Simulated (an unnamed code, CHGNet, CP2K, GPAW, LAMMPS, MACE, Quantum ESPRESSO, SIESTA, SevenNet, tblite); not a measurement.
# CP2K on water on Al(100) at 300 K (96 atoms): settings against a plane-wave reference

Aim: run water on Al(100) at 300 K (96 atoms) in CP2K and see how near its forces come to a plane-wave reference.

Program: CP2K 2026.2. Level of theory: the method is named at each step. Results are calculated unless marked as measured.

### 1. Starting point

The cell holds 96 atoms: 36 Al, 20 O and 40 H. Cell: a = 8.591 Å, b = 8.591 Å, c = 16.805 Å, α = 90.0°, β = 90.0°, γ = 90.0°. It derives from Al (Al(100), 4 layers of 3 x 3 atoms, a = 4.05 A). 20 H2O placed at random, at 0.997 g/cm³, on a fixed slab of Al(100), 4 layers of 3 x 3 atoms, a = 4.05 Å, filling the gap to the slab's periodic image; overlaps pushed apart, then 10 ps at 400 K with 12-6 metals of Heinz, Vaia, Farmer and Naik (J. Phys. Chem. C 112, 17281 (2008)); SPC/E water (Berendsen, Grigera and Straatsma, J. Phys. Chem. 91, 6269 (1987)). Snapshot after 20 ps at 300 K and fixed volume. Regions: solid, 36 atoms (36 Al); liquid, 60 atoms (20 O and 40 H). The structure's axis is c.

The yardstick, on the same geometry:

| Quantity | Value |
| --- | --- |
| method | Kohn-Sham DFT, PBE, PAW, plane waves (unnamed code); cutoff 420 eV, Γ point, fermi-dirac smearing of 0.05 eV; PAW set soft_2 |
| r.m.s. force component | 0.5394 eV/Å |
| longest force | 1.726 eV/Å |
| pressure | -0.3417 GPa |
| SCF cycles | 14 |
| time | 7.2 s on 8 threads of Arm Neoverse V2, shared host |
| CPU time | 46 s |

### 2. PBE, DZVP-MOLOPT-SR, 600/50 Ry, diagonalisation

Method: Kohn-Sham DFT, PBE, GTH-PBE pseudopotentials, Gaussian and plane waves, DZVP-MOLOPT-SR-GTH, diagonalisation.

Contents of input.inp:

```
&GLOBAL
  PROJECT cell
  RUN_TYPE ENERGY_FORCE
  PRINT_LEVEL LOW
&END GLOBAL
&FORCE_EVAL
  METHOD QS
  STRESS_TENSOR ANALYTICAL
  &DFT
    BASIS_SET_FILE_NAME BASIS_MOLOPT
    POTENTIAL_FILE_NAME GTH_POTENTIALS
    &MGRID
      CUTOFF 600
      REL_CUTOFF 50
      NGRIDS 5
    &END MGRID
    &QS
      EPS_DEFAULT 1.0E-12
    &END QS
    &SCF
      SCF_GUESS ATOMIC
      EPS_SCF 1.0E-06
      MAX_SCF 200
      ADDED_MOS 37
      &DIAGONALIZATION
        ALGORITHM STANDARD
      &END DIAGONALIZATION
      &SMEAR ON
        METHOD FERMI_DIRAC
        ELECTRONIC_TEMPERATURE [K] 580
      &END SMEAR
      &MIXING
        METHOD BROYDEN_MIXING
        ALPHA 0.15
        NBROYDEN 8
      &END MIXING
      &PRINT
        &RESTART OFF
        &END RESTART
      &END PRINT
    &END SCF
    &XC
      &XC_FUNCTIONAL PBE
      &END XC_FUNCTIONAL
    &END XC
    &PRINT
      &MULLIKEN ON
      &END MULLIKEN
      &LOWDIN ON
      &END LOWDIN
      &MO ON
        EIGENVALUES T
        OCCUPATION_NUMBERS T
        MO_INDEX_RANGE 123 146
        &EACH
          QS_SCF 0
        &END EACH
        ADD_LAST NUMERIC
      &END MO
    &END PRINT
  &END DFT
  &SUBSYS
    &CELL
      A 8.59135 0.00000 0.00000
      B 0.00000 8.59135 0.00000
      C 0.00000 0.00000 16.80510
    &END CELL
    &TOPOLOGY
      COORD_FILE_NAME structure.xyz
      COORD_FILE_FORMAT XYZ
    &END TOPOLOGY
    &KIND Al
      BASIS_SET DZVP-MOLOPT-SR-GTH-q3
      POTENTIAL GTH-PBE-q3
    &END KIND
    &KIND O
      BASIS_SET DZVP-MOLOPT-SR-GTH-q6
      POTENTIAL GTH-PBE-q6
    &END KIND
    &KIND H
      BASIS_SET DZVP-MOLOPT-SR-GTH-q1
      POTENTIAL GTH-PBE-q1
    &END KIND
  &END SUBSYS
  &PRINT
    &FORCES ON
    &END FORCES
    &STRESS_TENSOR ON
    &END STRESS_TENSOR
  &END PRINT
&END FORCE_EVAL
```

Contents of structure.xyz:

```xyz
96

Al 1.43192 1.43192 0.00000
Al 4.29568 1.43192 0.00000
Al 7.15952 1.43192 0.00000
Al 1.43192 4.29568 0.00000
Al 4.29568 4.29568 0.00000
Al 7.15952 4.29568 0.00000
Al 1.43192 7.15952 0.00000
Al 4.29568 7.15952 0.00000
Al 7.15952 7.15952 0.00000
Al 0.00000 0.00000 2.02501
Al 2.86384 0.00000 2.02501
Al 5.72760 0.00000 2.02501
Al 0.00000 2.86384 2.02501
Al 2.86384 2.86384 2.02501
Al 5.72760 2.86384 2.02501
Al 0.00000 5.72760 2.02501
Al 2.86384 5.72760 2.02501
Al 5.72760 5.72760 2.02501
Al 1.43192 1.43192 4.05003
Al 4.29568 1.43192 4.05003
Al 7.15952 1.43192 4.05003
Al 1.43192 4.29568 4.05003
Al 4.29568 4.29568 4.05003
Al 7.15952 4.29568 4.05003
Al 1.43192 7.15952 4.05003
Al 4.29568 7.15952 4.05003
Al 7.15952 7.15952 4.05003
Al 0.00000 0.00000 6.07504
Al 2.86384 0.00000 6.07504
Al 5.72760 0.00000 6.07504
Al 0.00000 2.86384 6.07504
Al 2.86384 2.86384 6.07504
Al 5.72760 2.86384 6.07504
Al 0.00000 5.72760 6.07504
Al 2.86384 5.72760 6.07504
Al 5.72760 5.72760 6.07504
O 5.60818 0.21831 14.10049
H 6.60202 0.12930 14.16620
H 5.35679 1.18535 14.13981
O 3.00998 2.83858 14.31156
H 2.82338 1.89628 14.58935
H 3.98312 3.03498 14.43155
O 1.14557 3.53242 8.83478
H 0.46325 3.80141 8.15484
H 1.12126 2.54020 8.95678
O 6.47668 4.29817 8.64656
H 5.53833 4.01388 8.84335
H 6.56130 5.28531 8.78235
O 4.34714 6.73674 8.91040
H 4.34087 5.79813 8.56556
H 5.28944 7.06793 8.95846
O 5.92717 3.07089 14.40516
H 6.91672 2.94778 14.47944
H 5.71050 4.04696 14.42163
O 2.30179 5.34708 14.00739
H 2.34578 4.40049 14.32685
[... 36 atom lines left out ...]
H 4.38425 5.98516 14.42970
O 1.31516 0.67949 8.88973
H 0.33042 0.85312 8.89813
H 1.47952 8.28627 8.82957
```

The run is started by

```
> OMP_NUM_THREADS=2 cp2k.psmp -i input.inp > output.txt
```

Numbers of over 12 decimals in the logs are rounded to 6 here.

The log of the run:

```text
CP2K| version string:                                       CP2K version 2026.2
 CP2K| Input file name                                                 input.inp
 GLOBAL| Basis set file name                                        BASIS_MOLOPT
 GLOBAL| Potential file name                                      GTH_POTENTIALS
 GLOBAL| Run type                                                   ENERGY_FORCE
 GLOBAL| Total number of message passing processes                             1
 GLOBAL| Number of threads for this process                                    2
 TOTAL NUMBERS AND MAXIMUM NUMBERS
  Total number of            - Atomic kinds:                                   3
                             - Atoms:                                         96
                             - Shell sets:                                    96
                             - Shells:                                       400
                             - Primitive Cartesian functions:                444
                             - Cartesian basis functions:                    984
                             - Spherical basis functions:                    928
  Maximum angular momentum of- Orbital basis functions:                        2
                             - Local part of the GTH pseudopotential:          2
                             - Non-local part of the GTH pseudopotential:      2
 SCF PARAMETERS         Density guess:                                    ATOMIC
                        max_scf:                                             200
                        eps_scf:                                        1.00E-06
                        added MOs                                        37    0
                        Mixing method:                            BROYDEN_MIXING
                                                charge density mixing in g-space
                        Smear method:                                FERMI_DIRAC
                        Electronic temperature [K]:                        580.0
                        Electronic temperature [a.u.]:                  1.84E-03
                        Accuracy threshold:                             1.00E-10
 Extrapolation method: initial_guess
 Number of electrons:                                                        268
 Number of occupied orbitals:                                                134
 Number of molecular orbitals:                                               171
 Number of orbital functions:                                                928
 Number of independent orbital functions:                                    928
 SCF WAVEFUNCTION OPTIMIZATION
  Step     Update method      Convergence         Total energy    Change
     1 NoMix/Diag. 0.15E+00     0.90982992      -417.9371982816 -4.18E+02
     2 Broy./Diag. 0.15E+00     0.20935411      -390.0635779467  2.79E+01
     3 Broy./Diag. 0.15E+00     0.19326780      -407.2766009964 -1.72E+01
     4 Broy./Diag. 0.15E+00     0.05630770      -423.5503635933 -1.63E+01
     5 Broy./Diag. 0.15E+00     0.04768121      -420.4929077875  3.06E+00
     6 Broy./Diag. 0.15E+00     0.07498068      -419.0895857164  1.40E+00
     7 Broy./Diag. 0.15E+00     0.03267746      -417.9776015772  1.11E+00
[...]
25 Broy./Diag. 0.15E+00     0.00000521      -418.3595542259 -1.69E-05
    26 Broy./Diag. 0.15E+00     0.00000179      -418.3595519314  2.29E-06
    27 Broy./Diag. 0.15E+00     0.00000064      -418.3595547948 -2.86E-06
  *** SCF run converged in    27 steps ***
  Electronic density on regular grids:       -267.9999999998        0.0000000002
  Core density on regular grids:              267.9999999996       -0.0000000004
  Total charge density on r-space grids:       -0.0000000001
  Total charge density g-space grids:          -0.0000000001
  Overlap energy of the core charge distribution:               2.80685e-07
  Self energy of the core charge distribution:              -1090.051350
  Core Hamiltonian energy:                                    300.085317
  Hartree energy:                                             484.528492
  Exchange-correlation energy:                               -112.905543
  Electronic entropic energy:                                  -0.016472
  Fermi energy:                                                 0.132946
  Total energy:                                              -418.359555
  Total energy (extrapolated to T->0):                       -418.351319
 MO| EIGENVALUES AND OCCUPATION NUMBERS
 MO|
 MO|  Index      Eigenvalue [a.u.]        Eigenvalue [eV]             Occupation
 MO|    123               0.083002               2.258601               2.000000
 MO|    124               0.083087               2.260925               2.000000
 MO|    125               0.083438               2.270450               2.000000
 MO|    126               0.114844               3.125066               1.999895
 MO|    127               0.118417               3.222278               1.999266
 MO|    128               0.120853               3.288582               1.997238
[...]
MO|    144               0.155492               4.231140               0.000009
 MO|    145               0.156215               4.250822               0.000006
 MO|    146               0.174215               4.740635               0.000000
 MO| Sum:                                                             268.000000
 MO| E(Fermi):            0.132946 a.u.          3.617631 eV
 !-----------------------------------------------------------------------------!
                     Mulliken Population Analysis
 #  Atom  Element  Kind  Atomic population                           Net charge
       1     Al       1          2.833330                              0.166670
       2     Al       1          2.832567                              0.167433
       3     Al       1          2.744346                              0.255654
       4     Al       1          2.788040                              0.211960
       5     Al       1          2.828504                              0.171496
       6     Al       1          2.841062                              0.158938
[...]
# Total charge                            268.000000                  0.000000
 !-----------------------------------------------------------------------------!
 LOWDIN POPULATION ANALYSIS
 #  Atom  Element  Kind  Atomic population                           Net charge
[...]
94     O        2          6.087997                             -0.087997
      95     H        3          1.016689                             -0.016689
      96     H        3          1.035519                             -0.035519
 # Total charge                            268.000000                  0.000000
 ENERGY| Total FORCE_EVAL ( QS ) energy [hartree]           -418.359558
 FORCES| Atomic forces [hartree/bohr]
 FORCES|   Atom     x               y               z               |f|
 FORCES|      1 -1.79268148E-03 -7.26662658E-04  2.65388219E-02   2.66092243E-02
 FORCES|      2  8.88344112E-04 -3.34647830E-03  2.91943281E-02   2.93989263E-02
 FORCES|      3  2.87856483E-03 -4.60874828E-03  2.76990078E-02   2.82269681E-02
 FORCES|      4  2.16362891E-04  1.12474303E-03  2.93851874E-02   2.94075008E-02
 FORCES|      5 -1.74424529E-03 -9.37733459E-04  3.07549742E-02   3.08186660E-02
 FORCES|      6  9.52434569E-04  3.71682186E-03  3.06244395E-02   3.08638655E-02
[...]
FORCES|     94 -4.88960843E-03  5.05538184E-03  9.01569185E-03   1.14345029E-02
 FORCES|     95  1.38308719E-02 -6.55710937E-03 -7.20928475E-03   1.69192933E-02
 FORCES|     96 -1.35067308E-02  4.39018571E-03  1.64287296E-03   1.42970115E-02
 FORCES| Sum    -3.53628600E-05 -5.09321184E-03  6.80967000E-03
 FORCES| Total atomic force                                       8.50374405E-03
 STRESS| Analytical stress tensor [bar]
 STRESS|                        x                   y                   z
 STRESS|      x       -6.14351539546E+02   3.48727614010E+03   9.96226254127E+02
 STRESS|      y        3.48727614010E+03  -4.41773876657E+02   5.60730206277E+03
 STRESS|      z        9.96226254127E+02   5.60730206277E+03  -1.13628164302E+04
 STRESS| 1/3 Trace                                            -4.13964728215E+03
```

Banners, paths, timers and routine set-up lines are dropped from the logs unmarked, and long logs keep their key lines alone; longer cuts are marked.

Compared with the plane-wave run:

```yaml
r_m_s_force_component: 0.5482 eV/Å
r_m_s_difference_of_force_components: 37.32 meV/Å
longest_difference_of_force_vectors: 166.5 meV/Å
force_difference_over_r_m_s_force: 6.919 %
slope_of_forces_against_the_reference_s: 1.014
correlation_of_force_components: 0.9978
pressure: -0.414 GPa
pressure_difference: -0.0723 GPa
```

Length of the force difference by element (eV/Å):

```csv
element,atoms,mean,most
Al,36,0.037,0.082
H,40,0.04,0.066
O,20,0.11,0.17
```

The surroundings of O88, picked at random, nearest first, numbered as they follow in the input and with coordinates relative to it.

```csv
atom,x,y,z,distance (Å),bonds,Mulliken charge (e),Fx,Fy,Fz (eV/Å)
O88,0.00,0.00,0.00,0.00,2,-0.26,0.00,-0.30,1.82
H89,-0.25,0.05,0.97,1.00,1,0.18,-0.13,0.45,-1.07
H90,-0.26,0.85,-0.45,1.00,1,0.13,0.11,-0.18,0.31
H95,1.63,-0.55,0.40,1.77,1,0.13,0.71,-0.34,-0.37
H69,0.04,-1.98,0.09,1.98,1,0.14,-0.30,-0.88,0.48
H45,2.42,1.13,0.46,2.72,1,0.15,-0.01,1.09,-0.28
O94,2.62,-0.73,0.39,2.74,2,-0.31,-0.25,0.26,0.46
O67,-0.22,-2.80,0.59,2.87,2,-0.30,-0.43,0.23,-0.24
H44,1.77,2.40,-0.34,3.00,1,0.11,0.30,-0.45,0.32
```

Forces lie 6.9 % from the reference's.

The difference per atom is largest on O (0.11 eV/Å on average, against 0.04 on H).

### 3. PBE, SZV-MOLOPT-SR, 600/50 Ry, diagonalisation

Method: Kohn-Sham DFT, PBE, GTH-PBE pseudopotentials, Gaussian and plane waves, SZV-MOLOPT-SR-GTH, diagonalisation.

input.inp, as its differences from that of step 2:

```diff
@@ -67,8 +67,32 @@
     &END CELL
-    &TOPOLOGY
-      COORD_FILE_NAME structure.xyz
-      COORD_FILE_FORMAT XYZ
-    &END TOPOLOGY
+    &COORD
+      SCALED
+      Al 0.16667 0.16667 0.00000
+      Al 0.50000 0.16667 0.00000
+      Al 0.83334 0.16667 0.00000
+      Al 0.16667 0.50000 0.00000
+      Al 0.50000 0.50000 0.00000
+      Al 0.83334 0.50000 0.00000
+      Al 0.16667 0.83334 0.00000
+      Al 0.50000 0.83334 0.00000
+      Al 0.83334 0.83334 0.00000
+      Al 0.00000 0.00000 0.12050
+      Al 0.33334 0.00000 0.12050
+      Al 0.66667 0.00000 0.12050
+      Al 0.00000 0.33334 0.12050
+      Al 0.33334 0.33334 0.12050
+      Al 0.66667 0.33334 0.12050
+      Al 0.00000 0.66667 0.12050
+      Al 0.33334 0.66667 0.12050
+      Al 0.66667 0.66667 0.12050
+      Al 0.16667 0.16667 0.24100
+      Al 0.50000 0.16667 0.24100
+[... 72 atom lines left out ...]
+      H 0.51031 0.69665 0.85865
+      O 0.15308 0.07909 0.52899
+      H 0.03846 0.09930 0.52949
+      H 0.17221 0.96449 0.52541
+    &END COORD
     &KIND Al
-      BASIS_SET DZVP-MOLOPT-SR-GTH-q3
+      BASIS_SET SZV-MOLOPT-SR-GTH-q3
       POTENTIAL GTH-PBE-q3
@@ -76,3 +100,3 @@
     &KIND O
-      BASIS_SET DZVP-MOLOPT-SR-GTH-q6
+      BASIS_SET SZV-MOLOPT-SR-GTH-q6
       POTENTIAL GTH-PBE-q6
@@ -80,3 +104,3 @@
     &KIND H
-      BASIS_SET DZVP-MOLOPT-SR-GTH-q1
+      BASIS_SET SZV-MOLOPT-SR-GTH-q1
       POTENTIAL GTH-PBE-q1
```

The run is started by

```
> OMP_NUM_THREADS=1 cp2k.psmp -i input.inp > output.txt
```

The log of the run:

```text
CP2K| version string:                                       CP2K version 2026.2
 CP2K| Input file name                                                 input.inp
 GLOBAL| Basis set file name                                        BASIS_MOLOPT
 GLOBAL| Potential file name                                      GTH_POTENTIALS
 GLOBAL| Run type                                                   ENERGY_FORCE
 GLOBAL| Total number of message passing processes                             1
 GLOBAL| Number of threads for this process                                    1
[... lines left out ...]
                        Smear method:                                FERMI_DIRAC
[... lines left out ...]
 Number of electrons:                                                        268
[... lines left out ...]
  Step     Update method    Convergence         Total energy    Change
[... lines left out ...]
  *** SCF run converged in    26 steps ***
[... lines left out ...]
  Fermi energy:                                                 0.160812
  Total energy:                                              -415.705864
  Total energy (extrapolated to T->0):                       -415.702474
[... lines left out ...]
 MO| E(Fermi):            0.160812 a.u.          4.375914 eV
[... lines left out ...]
      95     H        3          0.728558                              0.271442
      96     H        3          0.708523                              0.291477
 # Total charge                            268.000000                 -0.000000
 ENERGY| Total FORCE_EVAL ( QS ) energy [hartree]           -415.705832
 FORCES| Atomic forces [hartree/bohr]
 FORCES|   Atom     x               y               z               |f|
 FORCES|      1 -1.43120830E-03 -6.44917280E-04  7.87445111E-03   8.02939947E-03
 FORCES|      2 -5.24759799E-04 -4.59535825E-03  1.17169070E-02   1.25967694E-02
 FORCES|      3  3.82717047E-03 -6.49794462E-03  8.65556537E-03   1.14799534E-02
[...]
FORCES|     95 -3.38203119E-02  4.37005621E-03 -9.44397880E-03   3.53850197E-02
 FORCES|     96 -8.70689505E-04 -4.72813002E-02 -5.10572329E-03   4.75641447E-02
 FORCES| Sum    -1.59144293E-03 -3.67866122E-03  9.03947534E-03
 FORCES| Total atomic force                                       9.88824319E-03
 STRESS| Analytical stress tensor [bar]
 STRESS|                        x                   y                   z
 STRESS|      x        6.24386384439E+04  -6.36999164111E+02   2.14911368224E+03
 STRESS|      y       -6.36999164111E+02   5.97779033260E+04  -1.69337883141E+03
 STRESS|      z        2.14911368224E+03  -1.69337883141E+03   9.13380528675E+04
 STRESS| 1/3 Trace                                             7.11848648791E+04
```

Numbers from this run, and their distance from the reference:

| Property | Result |
| --- | --- |
| r.m.s. force component | 1.101 eV/Å |
| r.m.s. difference of force components | 1323 meV/Å |
| longest difference of force vectors | 3217 meV/Å |
| force difference over r.m.s. force | 245.3 % |
| slope of forces against the reference's | -0.424 |
| correlation of force components | -0.2077 |
| pressure | 7.119 GPa |
| pressure difference | 7.46 GPa |

This is a coarse setting, run to see what it loses.

Against the first run (6.9 %), the force difference from the reference is 245 %, with 264 basis functions against 928: the smaller basis costs accuracy.

The forces add up to 0.51 eV/Å instead of zero, usually a sign of too coarse a grid.

(Continued in part 2 of 3.)

[Also dropped from logs without a mark: logging warnings of Python, and SIESTA's first energy breakdown and zero terms.]

[Logs are printed without paths, hosts, clocks, repeated set-up lines and the standing remarks that a program may print on its own settings, such as how far it seeks lower states.]

[Hosts, paths, dates, database ids (printed as entryN), source tags and the programs' standing remarks are cut or masked in the printed files.]

[This study's Quantum ESPRESSO runs used version 7.5.]
